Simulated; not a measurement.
# AcCl3 (P6_3/m): S_Cl, q = 0, part 2 of 2

One charge state (0) of a substitutional impurity in AcCl3 (P6_3/m), run in a cell of 48 host atoms with 1 Cl taken out and 1 S put in.

Plane-wave PAW DFT, PBEsol; relaxation and single points of a defect supercell.

So far: The starting structure; Relaxation, PBEsol.

### Step 3. Levels and charges at this geometry

Level of this step: plane-wave PAW DFT, PBEsol; single point of a neutral defect supercell on the structure relaxed with PBEsol.

This run also reports how far each state near the gap is spread, and the spin density at the nuclei.

q0_M1.point/input.yaml

```yaml
crystal:
  checkpoint: "../q0_M1.relax.run"
  host: checkpoint
basis:
  ecutwfc: 420
  xc_grid: 2
hamiltonian:
  xc: pbesol
kpoints:
  mp_grid: { grid: [1, 1, 1] }
magnetization:
  spin_polarized: true
  initial_magnetization: 1
  spin_locking: { lock_magnetization: hard }
scf:
  occupations: { method: fixed }
  max_iter: 60
output:
  forces: true
  eigenvalues: true
  charged_corrections:
    epsilon: [3.43, 3.43, 3.72]
    static_epsilon: [7.27, 7.27, 9.66]
    defect_position: [0.594346, 0.491901, 0.625]
  eigenstates: { localisation: true }
  populations: true
  efg: {}
  band_densities: [{ bands: [v1, v1] }, { bands: [c1, c1] }]
  write_density: true
  write_potential: true
  volumetric_format: npy
  elf: true
checkpoint:
  read: "../q0_M1.relax.run"
  write: "../q0_M1.point.run"
  compress: false
  write_wavefunctions: false
  write_every: 100000
```

Started as:

```sh
$ dft run input.yaml --threads 4 --pin off --max-ram 7536MiB --backend cpu --events-out ev --progress --plain --runs-dir out
```

Numbers of over 12 decimals in the logs are rounded to 6 here.

The log of the run:

```text
[...]
crystal.checkpoint: the structure is that of <dir>, a `relax` run, at its step 5: its result, under pbesol at a charge of 0 e; 48 atoms read, 0 with a starting moment; crystal.structure_sha256 for this input is
Ac: projections on atomic orbitals take those of the free atom [Xe 4f14] 5d10 5f0 6s2 6p6 6d1 7s2, of charge +0.00 (hamiltonian.pseudopotentials.projection_atoms); [...]
Ac: output.efg is read without spin–orbit coupling, which moves field gradients at and beside such atoms by some per cent and up to a factor of two; PAW files take it under magnetization.noncollinear and magnetization.spin_orbit
[...]
Crystal: 48 atoms, lattice volume = 1350.985 Å³
Basis set: ecut = 420 eV, 26359 PW (Γ), exchange–correlation on 200×200×144 points (8 copies of the dense FFT grid, shifted against one another)
Bands: 303, of which v1, the nominal top of the filled ones, is band 252 counted from 1 (251 counted from 0)
Symmetry: 1 space group operations
[...]
k-points: 1
[...]
Stability of the state it starts from, as read at its close in the collinear treatment: not read negative (Ritz values of 1 − χ₀K, real part plus size of imaginary part, from 0.99 to 2.1, by its mixing steps under no symmetry); [...]
Starting moments: Σ|m| = 1 μB on 48 of 48 sites; this step starts from the density that it was given
[...]
SCF iter   1: F=—  HF=-228430.836418 eV  |F-HF|=—  |Δ(HF+E_count)|=         —  Δρ=3.80e-7 (↑2.98e-7 ↓3.80e-7)  dr2=4.32e-9  dr2_m=3.62e-10  M=1.000 μB ∫|m|=1.084 μB  β_m=0.30  ethr=2.72e-12  ⟨swp⟩=4.5  Hψ=1504  notcnv=0
[...]
SCF iter   2: F=-228430.836418 eV  HF=-228430.836418 eV  |F-HF|=5.91e-8  |Δ(HF+E_count)|=   4.26e-8  Δρ=2.85e-7 (↑2.11e-7 ↓2.85e-7)  dr2=2.22e-9  dr2_m=2.35e-10  M=1.000 μB ∫|m|=1.084 μB  ethr=1.00e-12  ⟨swp⟩=7.0  Hψ=2907  notcnv=0
SCF 1 converged in 2 iterations: F = -228430.836418 eV  dr2 = 2.22e-9
[...]
SCF converged after 2 iterations
[...]
Magnetization: 1.0000 μB (252.0000 up, 251.0000 down)
Absolute magnetization: 1.0821 μB (∫|ρ↑−ρ↓|, with the PAW one-centre terms)
[...]
Per-site moments (μB) at R_I (Å): [(5.0377278492354824e-5, 1.236209), (0.000122659, 1.234947), (-0.000398603, 1.232462), [... 45 left out ...]
Free energy (F): -228430.836418 eV
[...]
Internal energy: -228430.836418 eV  (E = F + TS)
E sigma→0 (E₀):  -228430.836418 eV
Fermi energy:    5.570450 (↑ 5.353269, ↓ 5.570450) eV
[...]
--- Forces (eV/Å), atoms counted from 1 ---
  atom   1  Ac     0.00342519    -0.00360952    -0.00272046
  atom   2  Ac    -0.00147904    -0.00881696    -0.00143584
  atom   3  Ac    -0.00136729     0.00256082     0.00182944
  [... 4 atoms left out ...]
  atom   8  Cl     0.00182978     0.00245705     0.00114593
  [... 9 atoms left out ...]
  atom  18  Cl     0.00096579    -0.00238632    -0.00134422
  [... 1 atom left out ...]
  atom  20  Cl     0.00147647     0.00259645    -0.00170435
  [... 6 atoms left out ...]
  atom  27  Ac    -0.00170217     0.00468445    -0.00061410
  [... 1 atom left out ...]
  atom  29  Ac    -0.00838047    -0.00336049     0.00254418
  [... 8 atoms left out ...]
  atom  38  Cl     0.00379125    -0.00306177    -0.00052079
  [... 3 atoms left out ...]
  atom  42  Cl    -0.00008093    -0.00365775     0.00044391
  [... 1 atom left out ...]
  atom  44  Cl    -0.00013410     0.00108838     0.00213547
  [... 2 atoms left out ...]
  atom  47  S      0.00108435    -0.00797177    -0.00016606
  [... 1 atom left out ...]
  max |Σ_I F_I| component: 1.33e-5 eV/Å
--- PAW observables at the nuclei: V_zz in 10²¹ V/m², potentials from the cell's mean, atoms counted from 1 ---
  [... 4 lines on atoms farther from the defect left out ...]
  atom   3  Ac V_zz =   -13.205480   η = 0.4687   by run symmetry: allowed
            electrostatic potential = -20228.845103 V   contact ρ = 37197385.951060 e/Å³   contact ρ_s (e/Å³): all electrons -0.549974, valence -0.548537
  [... 8 lines on atoms farther from the defect left out ...]
  atom   8  Cl V_zz =    -3.799508   η = 0.4305   by run symmetry: allowed
[...]
atom  18  Cl V_zz =    -4.057577   η = 0.5466   by run symmetry: allowed
[...]
atom  20  Cl V_zz =    -4.129889   η = 0.2973   by run symmetry: allowed
[...]
atom  27  Ac V_zz =   -13.187393   η = 0.4569   by run symmetry: allowed
[...]
atom  29  Ac V_zz =    -6.607447   η = 0.6502   by run symmetry: allowed
[...]
atom  38  Cl V_zz =    +4.846602   η = 0.9662   by run symmetry: allowed
[...]
atom  42  Cl V_zz =    -4.056591   η = 0.5436   by run symmetry: allowed
[...]
atom  44  Cl V_zz =    -4.134699   η = 0.2952   by run symmetry: allowed
[...]
atom  47  S  V_zz =   +26.973858   η = 0.0785   by run symmetry: allowed
[...]
--- Band table (eV) ---
[...]
--- Löwdin populations: 48 sites ---
  site symbol       q [e]    m [muB]
     0     Ac     20.5768     0.0001
     1     Ac     20.5767     0.0003
     2     Ac     20.6269    -0.0012
  [... 4 atoms left out ...]
     7     Cl      7.1137     0.0064
  [... 9 atoms left out ...]
    17     Cl      7.1157     0.0145
  [... 1 atom left out ...]
    19     Cl      7.1204     0.0342
  [... 6 atoms left out ...]
    26     Ac     20.6271    -0.0012
  [... 1 atom left out ...]
    28     Ac     20.6246     0.0060
  [... 8 atoms left out ...]
    37     Cl      7.1056     0.0452
  [... 3 atoms left out ...]
    41     Cl      7.1156     0.0144
  [... 1 atom left out ...]
    43     Cl      7.1201     0.0345
  [... 2 atoms left out ...]
    46      S      5.9965     0.8137
  [... 1 atom left out ...]
  spilling = 0.001694 (of n_electrons = 503.000000)
--- Band densities, each state counted as filled ---
  window                                       electrons  max residual (eV)  cut levels
  bands: [v1, v1]                    1.000000 + 1.000000             2.3e-5           0
  bands: [c1, c1]                    1.000000 + 1.000000             3.9e-5           0
```

The job ended after 32 s (4 threads of Arm Neoverse V1, shared host; peak memory 3.4 GiB; 2 min of CPU time).

States next to the filling edge at the first k-point, on the run's own zero (eigenstates.tsv). The participation number counts the atoms that a state is spread over, of 48; bands count from 0.

| spin | band | energy (eV) | occupation | participation | largest share on | share |
| --- | --- | --- | --- | --- | --- | --- |
| down | 245 | 4.673 | 1.00 | 24.0 | Cl22 | 0.07 |
| down | 246 | 4.762 | 1.00 | 35.4 | Cl23 | 0.06 |
| down | 247 | 4.778 | 1.00 | 30.3 | Cl33 | 0.05 |
| down | 248 | 4.823 | 1.00 | 34.8 | Cl40 | 0.05 |
| down | 249 | 5.421 | 1.00 | 2.9 | S47 | 0.57 |
| down | 250 | 5.571 | 1.00 | 2.4 | S47 | 0.63 |
| down | 251 | 6.180 | 0.00 | 1.8 | S47 | 0.73 |
| down | 252 | 9.824 | 0.00 | 40.3 | Ac4 | 0.04 |
| down | 253 | 10.450 | 0.00 | 27.4 | Ac3 | 0.08 |
| down | 254 | 10.456 | 0.00 | 31.7 | Ac30 | 0.06 |
| down | 255 | 10.461 | 0.00 | 26.4 | Ac1 | 0.07 |
| up | 246 | 4.754 | 1.00 | 34.9 | Cl23 | 0.06 |
| up | 247 | 4.767 | 1.00 | 29.3 | Cl33 | 0.05 |
| up | 248 | 4.804 | 1.00 | 32.3 | Cl40 | 0.05 |
| up | 249 | 5.072 | 1.00 | 3.6 | S47 | 0.51 |
| up | 250 | 5.225 | 1.00 | 3.8 | S47 | 0.50 |
| up | 251 | 5.353 | 1.00 | 2.7 | S47 | 0.59 |
| up | 252 | 9.818 | 0.00 | 40.4 | Ac4 | 0.04 |
| up | 253 | 10.438 | 0.00 | 24.9 | Ac3 | 0.09 |
| up | 254 | 10.453 | 0.00 | 25.6 | Ac4 | 0.08 |
| up | 255 | 10.458 | 0.00 | 26.5 | Ac1 | 0.08 |
| up | 256 | 10.477 | 0.00 | 27.8 | Ac5 | 0.08 |

Under PBEsol at the zone centre alone, the highest filled state is spin down, spread over 2 of 48 atoms, and the lowest empty one, 0.61 eV above it, is spin down, spread over 2 of 48 atoms.

Löwdin populations of the atoms near the centre, and their excess over far atoms of the same element, which can also hold differences between inequivalent host sites (the log counts sites from 0):

| atom | distance from the centre (Å) | electrons | excess |
| --- | --- | --- | --- |
| S47 | 0.16 | 5.997 | - |
| Ac3 | 3.05 | 20.627 | 0.050 |
| Ac27 | 3.05 | 20.627 | 0.051 |
| Ac29 | 3.06 | 20.625 | 0.048 |
| Cl20 | 3.42 | 7.120 | 0.004 |
| Cl44 | 3.42 | 7.120 | 0.003 |
| Cl38 | 3.44 | 7.106 | -0.011 |
| Cl18 | 3.48 | 7.116 | -0.001 |

The largest moments in the atoms' spheres: S47 0.66, Cl38 0.04, Cl44 0.03, Cl20 0.03, Cl18 0.01, Cl42 0.01 μB.

Contact couplings A = (2/3) μ0 ge μB gN μN ρs / (2S h), for each element's most abundant magnetic isotope:

| atom | isotope | distance from the centre (Å) | contact spin density (e/Å³) | A (MHz) |
| --- | --- | --- | --- | --- |
| Ac3 | 227Ac | 3.05 | -0.550 | -47.6 |
| Ac27 | 227Ac | 3.05 | -0.549 | -47.5 |
| Ac30 | 227Ac | 6.28 | 0.257 | 22.3 |
| Ac29 | 227Ac | 3.06 | -0.236 | -20.4 |
| Ac4 | 227Ac | 6.47 | 0.221 | 19.1 |
| S47 | 33S | 0.16 | 0.181 | 9.2 |
| Cl38 | 35Cl | 3.44 | 0.138 | 9.0 |
| Ac5 | 227Ac | 5.39 | 0.0832 | 7.2 |
| Cl18 | 35Cl | 3.48 | 0.0720 | 4.7 |
| Cl42 | 35Cl | 3.49 | 0.0713 | 4.6 |

Spin density in the ab plane at fractional z = 0.625, through the centre, with atoms of Ac and Cl and S within 0.45 Å of it.

Ten even steps from '0' (0.00 e/Å³) to '9' (0.34 e/Å³), each cell a mean:
```
0000000000000000000000000000000000000
0000000000000000000000000000000000000
0000000000000000000000000000000000000
0000000000000000000000000000000000000
0000000000000000000000000000000000000
0000000000000000000000000000000000000
0000000000000000000000000000000000000
0000000000000000000000000000000000000
0000000000000000000000000000000000000
0000000000000000000001210000000000000
0000000000000000000147400100000000000
0000000000000000001596155200000000000
0000000000000000012322994100000000000
0000000000000000000014531000000000000
0000000000000000000001100000000000000
0000000000000000000000000000000000000
0000000000000000000000000000000000000
0000000000000000000000000000000000000
0000000000000000000000000000000000000
0000000000000000000000000000000000000
0000000000000000000000000000000000000
0000000000000000000000000000000000000
0000000000000000000000000000000000000
0000000000000000000000000000000000000
```
Columns run along a (13.2 Å), rows up along b (13.2 Å). Atoms in or near the plane, at fractional coordinates: Ac at (0.00, 0.67), Ac at (0.33, 0.33), Ac at (0.67, 0.00), Cl at (0.17, 0.44), Cl at (0.51, 0.10), Cl at (0.85, 0.77), Cl at (0.23, 0.07), Cl at (0.57, 0.74), Cl at (0.90, 0.41), Cl at (0.26, 0.82), S at (0.59, 0.50), Cl at (0.93, 0.16).

Electrostatic potential energy in the ab plane at fractional z = 0.625, through the centre, with atoms of Ac and Cl and S within 0.45 Å of it. With pseudopotentials it is smooth inside the atoms' cores, unlike the true potential.

Ten even steps from '0' (-51 eV) to '9' (13 eV), each cell a mean:
```
9999999999999999999986103126899999999
9999999999999999999986323578999999999
9999999997557999999988778899999999999
9999999851026999999999899999999867899
9888998620158999999986578999984113799
7667888755799999999621158999841015888
1015789999999999997200379999853478863
7115899999999999997446899999988998512
2157999999999999999999999999999987302
4689999999999999999999888999999987422
8999999999999999999986446899999988777
9999998778999999999743436899999999889
9999862137999988998633358999999986568
9999510148987667888766799999999731138
9998533688742014789999999999998410269
9999888986216304799999999999998545899
9999999874044047899999999999999999999
9999999874213578999999999999999999999
8999999887778899999999999999999998655
8999999998899999999878999999999973103
9999999976689999973125899988899841026
9999998511379999720037987666788865689
9999995101589998633578852102689999999
9999986447999999888987404602689999999
```
Columns run along a (13.2 Å; values clipped at the 3rd and 97th percentile), rows up along b (13.2 Å). Atoms in or near the plane, at fractional coordinates: Ac at (0.00, 0.67), Ac at (0.33, 0.33), Ac at (0.67, 0.00), Cl at (0.17, 0.44), Cl at (0.51, 0.10), Cl at (0.85, 0.77), Cl at (0.23, 0.07), Cl at (0.57, 0.74), Cl at (0.90, 0.41), Cl at (0.26, 0.82), S at (0.59, 0.50), Cl at (0.93, 0.16).

ELF in the ab plane at fractional z = 0.625, through the centre, with atoms of Ac and Cl and S within 0.45 Å of it. It is the smooth field of the valence electrons, not physical close to the nuclei.

Ten even steps from '0' (0.00) to '9' (0.91), each cell a mean:
```
0003678753111001332026721366200000000
0000122113566410000037777641000002221
0000000368999840000013432100001467763
0000015896589830000023555310037999984
0111038985799610003689998510589779972
5665238999986200148986798413897479732
5577325787641001589965885116998996357
0167201221000003699998741014788732662
2673000000000001467763222211122015741
6520000012210000011113688741000016777
1000002577630000001367899851000002343
4100268999840000014772169740000013555
7203798899730000038974587510002589999
5127974698324564238999874100037986799
2158988973466677426886520000479975897
0147887525730057311221000001589999852
1012331147511474100000000001367764211
6310000167766630000001210000011112467
8720000024442100002467741000000158999
9720000124454200158999861000002698569
8400014799997302698789840011014897689
4100268976897216985589523666424899998
0002699847983038998985366557622677752
0014899998730036888623751037510121100
```
Columns run along a (13.2 Å), rows up along b (13.2 Å). Atoms in or near the plane, at fractional coordinates: Ac at (0.00, 0.67), Ac at (0.33, 0.33), Ac at (0.67, 0.00), Cl at (0.17, 0.44), Cl at (0.51, 0.10), Cl at (0.85, 0.77), Cl at (0.23, 0.07), Cl at (0.57, 0.74), Cl at (0.90, 0.41), Cl at (0.26, 0.82), S at (0.59, 0.50), Cl at (0.93, 0.16).

From the caveats of place-levels on the PBEsol run of this state at the zone centre alone, each cut to its opening words:

- charge 0 (1 μB): its only k-point is the zone centre, where a defect's energies can be off by tenths of an eV or more
- charge 0 (1 μB): flagged: stability check not made

### Step 4. Summary of results

- charge: 0
- total moment: 1.00 μB, locked in the input
- energy gained in the first finished relaxation of this state as set up: 0.15 eV, from the randomly displaced start
- largest displacement from the ideal sites: 0.16 Å
- neighbours of S47: Ac 2.99, Ac 2.99, Ac 3.01, Cl 3.29, Cl 3.32, Cl 3.32 Å
- move of S47 off its site: 0.16 Å
- highest filled state at the first k-point: spin down, spread over 2 of 48 atoms
- lowest empty state at the first k-point: 0.61 eV above it, spin down, spread over 2 of 48 atoms
- largest moment in an atom's sphere: 0.66 μB on S47
- largest contact hyperfine coupling: -48 MHz (227Ac, Ac3)

What this shows: At charge 0 the cell relaxes by 0.15 eV from its start (a figure that depends in part on that start) in its first finished relaxation; after the last one (PBEsol) atoms stand up to 0.16 Å from the ideal sites; at the first k-point the highest filled state is spread over 2 of 48 atoms and the lowest empty one lies 0.61 eV above it. place-levels (PBEsol) holds charge 0 at 1 μB, and puts (0/−1) at 1.56 eV above the valence top, with a gap of 4.94 eV. The energy fell by 0.154 eV from the randomly displaced start; against the sites as typed, S47 ends farthest off, by 0.16 Å, once the mean shift is taken out. Limits: sampling at the zone centre alone can move energies of charged and open-shell states by tenths of an eV or more in cells of this size; the images are only 9.0 Å apart; PBEsol makes the gap too small and tends to spread out bound carriers; spin–orbit coupling, which can matter with heavy atoms, is left out.

[Logs are printed without paths, hosts, clocks, repeated set-up lines and the standing remarks that a program may print on its own settings, such as how far it seeks lower states.]

[Hosts, paths, dates, database ids (printed as entryN), source tags and the programs' standing remarks are cut or masked in the printed files.]

[A defect's name tells the site on which it was built; relaxed atoms can leave that site.]

[For some hosts the program warned that the k-mesh of the response run may be too coarse for force constants and the static dielectric constant; such warnings are not shown here.]
